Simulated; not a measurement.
# Al_Ga in GaN (P6_3mc), charge +1, part 2 of 2

How does the lattice of GaN (P6_3mc) respond to Al_Ga at charge +1, and which states lie at the filling edge? The model is a cell of 72 host atoms with 1 Ga taken out and 1 Al put in.

Plane-wave PAW DFT, r2SCAN; relaxation and single points of a defect supercell at fixed charge in a uniform background.

So far: The structure; Geometry, r2SCAN.

### Step 2. Geometry, r2SCAN (continued)

Level of this step: plane-wave PAW DFT, r2SCAN; relaxation of all atoms of a defect supercell at fixed charge in a uniform background; PAW set soft_1.

Relaxation path:

| step | energy less that of the first step (eV) | largest force component (eV/Å) |
| --- | --- | --- |
| 1 | 0.0000 | 1.8539 |
| 2 | -1.2570 | 0.9919 |
| 3 | -1.7300 | 0.0515 |
| 4 | -1.7313 | 0.0263 |
| 5 | -1.7320 | 0.0047 |

The atoms that moved most (Å, from the sites as typed, ahead of the random displacement, the mean shift of all atoms taken out):

| atom | dx | dy | dz | length |
| --- | --- | --- | --- | --- |
| N40 | 0.004 | -0.002 | -0.052 | 0.052 |
| N35 | -0.039 | 0.022 | 0.016 | 0.047 |
| N43 | -0.006 | -0.043 | 0.015 | 0.046 |
| N11 | 0.034 | 0.026 | 0.015 | 0.045 |
| Ga13 | 0.013 | 0.002 | -0.009 | 0.016 |
| Ga9 | 0.010 | 0.001 | 0.012 | 0.016 |
| Ga45 | 0.006 | -0.012 | -0.009 | 0.016 |
| Ga41 | 0.005 | -0.008 | 0.012 | 0.015 |

The largest force component ends at 0.0047 eV/Å, within the tolerance of 0.02 eV/Å. The energy fell by 1.73 eV, counted from the randomly displaced start.

Neighbours of Al34 at the end:

| atom | distance (Å) |
| --- | --- |
| N43 | 1.899 |
| N11 | 1.899 |
| N35 | 1.900 |
| N40 | 1.904 |
| Ga9 | 3.159 |
| Ga41 | 3.160 |
| Ga13 | 3.164 |
| Ga45 | 3.165 |
| Ga33 | 3.168 |
| Ga58 | 3.173 |
| Ga26 | 3.173 |
| Ga37 | 3.173 |
| Ga66 | 3.174 |
| Ga2 | 3.175 |
| Ga42 | 3.179 |
| Ga10 | 3.179 |

### Step 3. Single point on the relaxed structure

The relaxed structure is kept and the sampling changed to a 2×2×2 shifted mesh. This run also reports how far each state near the gap is spread, and the spin density at the nuclei.

The sampling is now a 2×2×2 shifted mesh.

Contents of qp1_M1.point/input.yaml:

```yaml
crystal:
  checkpoint: "../qp1_M1.relax.run"
  host: checkpoint
total_charge: 1
basis:
  ecutwfc: 500
  xc_grid: 2
hamiltonian:
  xc: r2scan
  pseudopotentials: { kind: paw, paw: { folder: soft_1 } }
kpoints:
  mp_grid: { grid: [2, 2, 2], shift: [0.5, 0.5, 0.5] }
magnetization:
  spin_polarized: true
  initial_magnetization: 1
  spin_locking: { lock_magnetization: hard }
scf:
  occupations: { method: fermi_dirac, width: 0.01 }
  max_iter: 100
output:
  forces: true
  eigenvalues: true
  charged_corrections:
    epsilon: [5.83, 5.83, 6.02]
    static_epsilon: [10.1, 10.1, 11.19]
    defect_position: [0.444444, 0.555556, 0.499553]
  eigenstates: { localisation: true }
  populations: true
  efg: {}
checkpoint:
  read: "../qp1_M1.relax.run"
  write: "../qp1_M1.point.run"
  compress: false
  write_wavefunctions: false
  write_every: 100000
```

On the command line:

```console
$ dft run input.yaml --threads 4 --pin off --max-ram 15073MiB --backend cpu --events-out ev --progress --plain --runs-dir out
```

Numbers of over 12 decimals in the logs are rounded to 6 here.

The log of the run:

```text
[...]
crystal.checkpoint: the structure is that of <dir>, a `relax` run, at its step 5: its result, under r2scan at a charge of 1 e; 72 atoms read, 0 with a starting moment; crystal.structure_sha256 for this input is
[...]
Crystal: 72 atoms, lattice volume = 818.845 Å³
Basis set: ecut = 500 eV, 20899 PW (Γ), exchange–correlation on 144×144×160 points (8 copies of the dense FFT grid, shifted against one another)
Bands: 391, of which v1, the nominal top of the filled ones, is band 319 counted from 1 (318 counted from 0)
Symmetry: 1 space group operations
[...]
k-points: 4 of 8 (time reversal used)
[...]
Stability of the state it starts from, as read at its close in the collinear treatment: not read, because the mixer in use, unlike msr1, does not test its closes by its own steps (another_mixer); its run was given moments
Starting moments: Σ|m| = 1 μB on 72 of 72 sites; this step starts from the density that it was given
[...]
SCF iter  10: F=-147111.336252 eV  HF=-147111.336252 eV  |F-HF|=4.14e-8  |Δ(HF+E_count)|=   1.04e-7  Δρ=1.85e-6 (↑1.76e-6 ↓1.85e-6)  dr2=4.63e-8  dr2_τ=3.67e-10  dr2_m=3.22e-10  M=1.000 μB ∫|m|=1.238 μB  ethr=1.57e-11  ⟨swp⟩=3.0  Hψ=8181  notcnv=0
SCF 1 converged in 10 iterations: F = -147111.336252 eV  dr2 = 4.63e-8
[...]
this state was not tested for a lower state beside it, because the mixer in use, unlike msr1, does not test its closes by its own steps (another_mixer; see scf.mixing.algorithm and scf.lower_state_search)
SCF converged after 10 iterations
Magnetization: 1.0000 μB (319.0000 up, 318.0000 down)
Absolute magnetization: 1.2386 μB (∫|ρ↑−ρ↓|, with the PAW one-centre terms)
[...]
Per-site moments (μB) at R_I (Å): [(0.000908006, 0.802387), (0.000653511, 0.804072), (0.024087, 0.802421), [... 69 left out ...]
Free energy (F): -147111.336252 eV
[...]
Internal energy: -147111.335356 eV  (E = F + TS)
E sigma→0 (E₀):  -147111.335804 eV
Entropy (-TS):   -0.000895 eV (-0.012 meV/atom)
Fermi energy:    9.153485 (↑ 10.896701, ↓ 9.118791) eV
[...]
--- Forces (eV/Å), atoms counted from 1 ---
  atom   1  Ga    -0.08159008     0.04466517    -0.03368282
  atom   2  Ga     0.04690498    -0.01862210    -0.03344626
  [... 6 atoms left out ...]
  atom   9  Ga    -0.07183318     0.01810942    -0.03194880
  [... 1 atom left out ...]
  atom  11  N     -0.00067353    -0.03328839     0.04437704
  [... 1 atom left out ...]
  atom  13  Ga    -0.05498336     0.01576646    -0.02584151
  [... 19 atoms left out ...]
  atom  33  Ga    -0.05793939     0.03312847    -0.03221242
  atom  34  Al     0.00136358    -0.00068689    -0.03257666
  atom  35  N     -0.01751605     0.00847324     0.01455855
  [... 4 atoms left out ...]
  atom  40  N      0.01441850    -0.00762264     0.00263456
  atom  41  Ga    -0.04980936     0.04099254    -0.02479141
  [... 1 atom left out ...]
  atom  43  N      0.02836949     0.01755272     0.03649438
  [... 1 atom left out ...]
  atom  45  Ga    -0.04084780     0.03721342    -0.03186059
  [... 27 atoms left out ...]
  max |Σ_I F_I| component: 7.61e-3 eV/Å
--- PAW observables at the nuclei: V_zz in 10²¹ V/m², potentials from the cell's mean, atoms counted from 1 ---
  [... 16 lines on atoms farther from the defect left out ...]
  atom   9  Ga V_zz =    -0.397243   η = 0.6250   by run symmetry: allowed
            electrostatic potential = -4135.133732 V   contact ρ = 191344.623909 e/Å³   contact ρ_s (e/Å³): all electrons -0.195219, valence -0.192489
  [... 2 lines on atoms farther from the defect left out ...]
  atom  11  N  V_zz =    -1.751770   η = 0.0516   by run symmetry: allowed
[...]
atom  13  Ga V_zz =    +0.477989   η = 0.2224   by run symmetry: allowed
[...]
atom  33  Ga V_zz =    +0.471504   η = 0.0563   by run symmetry: allowed
[...]
atom  34  Al V_zz =    +0.187019   η = 0.0158   by run symmetry: allowed
[...]
atom  35  N  V_zz =    -1.827435   η = 0.0519   by run symmetry: allowed
[...]
atom  40  N  V_zz =    -1.660329   η = 0.1196   by run symmetry: allowed
[...]
atom  41  Ga V_zz =    -0.392312   η = 0.7323   by run symmetry: allowed
[...]
atom  43  N  V_zz =    -1.752268   η = 0.0477   by run symmetry: allowed
[...]
atom  45  Ga V_zz =    +0.462166   η = 0.2576   by run symmetry: allowed
[...]
F Makov-Payne    = n/a  (the rows are of the electrons' constant alone; dft place-levels tells what screens the charge)
[...]
--- Band table (eV; the first three rows and the last of 8) ---
[...]
[... further k-points left out ...]
--- Löwdin populations: 72 sites ---
  site symbol       q [e]    m [muB]
     0     Ga     12.1394    -0.0049
     1     Ga     12.1412    -0.0044
  [... 6 atoms left out ...]
     8     Ga     12.1420    -0.0046
  [... 1 atom left out ...]
    10      N      5.8644     0.0234
  [... 1 atom left out ...]
    12     Ga     12.1411    -0.0049
  [... 19 atoms left out ...]
    32     Ga     12.1416    -0.0046
    33     Al      1.8433    -0.0034
    34      N      5.8638     0.0253
  [... 4 atoms left out ...]
    39      N      5.8630     0.0265
    40     Ga     12.1419    -0.0046
  [... 1 atom left out ...]
    42      N      5.8644     0.0234
  [... 1 atom left out ...]
    44     Ga     12.1410    -0.0049
  [... 27 atoms left out ...]
  spilling = 0.001771 (of n_electrons = 637.000000)
```

Elapsed: 7.6 min, on 4 threads of Arm Neoverse V1, shared host; peak memory 7.9 GiB; 28 min of CPU time.

Reading the cycles: dr2 is the Hartree energy of the density residual (eV), the measure of convergence; HF is the Harris–Foulkes estimate of the energy, which meets the free energy F at convergence.

Under r2SCAN at a 2×2×2 shifted mesh the largest force component on this structure is 0.08 eV/Å.

States next to the filling edge at the first k-point, on the run's own zero (eigenstates.tsv). The participation number counts the atoms that a state is spread over, of 72; bands count from 0.

| spin | band | energy (eV) | occupation | participation | largest share on | share |
| --- | --- | --- | --- | --- | --- | --- |
| down | 313 | 8.727 | 1.00 | 39.6 | N15 | 0.05 |
| down | 314 | 8.750 | 1.00 | 40.8 | N16 | 0.04 |
| down | 315 | 8.793 | 1.00 | 46.1 | N36 | 0.04 |
| down | 316 | 8.811 | 1.00 | 45.2 | N44 | 0.04 |
| down | 317 | 9.021 | 1.00 | 47.9 | N51 | 0.03 |
| down | 318 | 9.079 | 0.98 | 47.6 | N52 | 0.03 |
| down | 319 | 13.259 | 0.00 | 69.2 | N7 | 0.02 |
| down | 320 | 14.040 | 0.00 | 60.2 | N27 | 0.03 |
| down | 321 | 14.074 | 0.00 | 60.0 | N36 | 0.03 |
| down | 322 | 14.316 | 0.00 | 69.3 | Ga58 | 0.02 |
| down | 323 | 14.338 | 0.00 | 67.7 | Ga65 | 0.02 |
| up | 313 | 8.674 | 1.00 | 40.4 | N15 | 0.05 |
| up | 314 | 8.695 | 1.00 | 41.2 | N16 | 0.04 |
| up | 315 | 8.748 | 1.00 | 45.7 | N36 | 0.04 |
| up | 316 | 8.765 | 1.00 | 44.9 | N44 | 0.04 |
| up | 317 | 8.970 | 1.00 | 47.9 | N51 | 0.03 |
| up | 318 | 9.035 | 1.00 | 47.6 | N52 | 0.03 |
| up | 319 | 13.224 | 0.00 | 69.3 | N7 | 0.02 |
| up | 320 | 14.010 | 0.00 | 60.2 | N27 | 0.03 |
| up | 321 | 14.046 | 0.00 | 60.0 | N36 | 0.03 |
| up | 322 | 14.307 | 0.00 | 69.0 | Ga58 | 0.02 |
| up | 323 | 14.327 | 0.00 | 66.8 | Ga65 | 0.02 |

Valence electrons by atom (Löwdin), nearest atoms first, with the excess over far atoms of the same element, which can also hold differences between inequivalent host sites (the log counts sites from 0):

| atom | distance from the centre (Å) | electrons | excess |
| --- | --- | --- | --- |
| Al34 | 0.01 | 1.843 | - |
| N11 | 1.89 | 5.864 | 0.062 |
| N43 | 1.90 | 5.864 | 0.062 |
| N35 | 1.90 | 5.864 | 0.062 |
| N40 | 1.91 | 5.863 | 0.061 |
| Ga9 | 3.15 | 12.142 | 0.003 |
| Ga41 | 3.16 | 12.142 | 0.003 |
| Ga13 | 3.16 | 12.141 | 0.002 |

The atoms' spheres hold 0.91 of the 1 μB, none over 0.03 μB.

Contact couplings A = (2/3) μ0 ge μB gN μN ρs / (2S h), for each element's most abundant magnetic isotope:

| atom | isotope | distance from the centre (Å) | contact spin density (e/Å³) | A (MHz) |
| --- | --- | --- | --- | --- |
| Ga54 | 69Ga | 7.56 | -0.231 | -36.8 |
| Ga22 | 69Ga | 7.56 | -0.229 | -36.5 |
| Ga14 | 69Ga | 6.08 | -0.223 | -35.6 |
| Ga62 | 69Ga | 6.07 | -0.223 | -35.5 |
| Ga46 | 69Ga | 6.08 | -0.223 | -35.5 |
| Ga30 | 69Ga | 6.07 | -0.223 | -35.5 |
| Ga61 | 69Ga | 5.50 | -0.222 | -35.4 |
| Ga29 | 69Ga | 5.51 | -0.222 | -35.3 |
| Ga21 | 69Ga | 4.49 | -0.221 | -35.3 |
| Ga6 | 69Ga | 6.07 | -0.221 | -35.2 |

From the caveats of place-levels on the r2SCAN run of this state at a 2×2×2 shifted mesh, each cut to its opening words:

- charge +1 (1 μB): it parts from the run at its places by a charge that spreads by about 3.7 Å along one vector (1.4 Å or more is wide), by its potential at epsilon [5.83, 5.83, [...]
- charge +1 (1 μB): a band-filling correction moves a carrier to the host's band edge, which changes its energy by -0.281 eV
- charge +1 (1 μB): its moments are held at its close (magnetization.spin_locking), by a field of 0.035 eV a Bohr magneton, and its energy and levels are of the state that this [...]
- charge +1 (1 μB): flagged: stability check not made

### Step 4. Outcome

```
charge                                                                 : +1
total moment                                                           : 1.00 μB, locked in the input
energy gained in the first finished relaxation of this state as set up : 1.73 eV, from the randomly displaced start
largest displacement from the ideal sites                              : 0.05 Å
neighbours of Al34                                                     : N 1.90, N 1.90, N 1.90, N 1.90, Ga 3.16, Ga 3.16, Ga 3.16, Ga 3.16, Ga 3.17, Ga 3.17, Ga 3.17, Ga 3.17, Ga 3.17, Ga 3.18 Å
move of Al34 off its site                                              : 0.00 Å
states at the filling edge                                             : highest filled above lowest empty
```

At charge +1 the cell relaxes by 1.73 eV from its start (a figure that depends in part on that start) in its first finished relaxation; after the last one (r2SCAN) atoms stand up to 0.05 Å from the ideal sites. place-levels (r2SCAN) holds charge +1 at 1 μB, and puts (+1/0) at 0.00 eV (with band filling) above the valence top, with a gap of 2.35 eV. The energy fell by 1.732 eV from the randomly displaced start; against the sites as typed, N40 ends farthest off, by 0.05 Å, once the mean shift is taken out. Against a neutral run at the same places, place-levels reads the difference in charge as wide (3.69 Å where it is widest against the cell, wide from 1.43 Å); the carrier so read can be that of either run. Under r2SCAN at a 2×2×2 shifted mesh, the highest filled level lies above the lowest empty one, over k-points or spin channels, under a smearing of 0.01 eV. Under r2SCAN at a 2×2×2 shifted mesh, the place-levels run that reads this state adds a band-filling term of -0.28 eV, which it does where it finds carriers beyond a band edge of the host. Under r2SCAN the spin or a carrier reads as spread out; as far as it is, those hyperfine couplings shrink as the cell grows and aren't those of a centre alone. Keep in mind: r2SCAN makes the gap too small and tends to spread out bound carriers.

[Logs are printed without paths, hosts, clocks, repeated set-up lines and the standing remarks that a program may print on its own settings, such as how far it seeks lower states.]

[Hosts, paths, dates, database ids (printed as entryN), source tags and the programs' standing remarks are cut or masked in the printed files.]

[A defect's name tells the site on which it was built; relaxed atoms can leave that site.]

[For some hosts the program warned that the k-mesh of the response run may be too coarse for force constants and the static dielectric constant; such warnings are not shown here.]
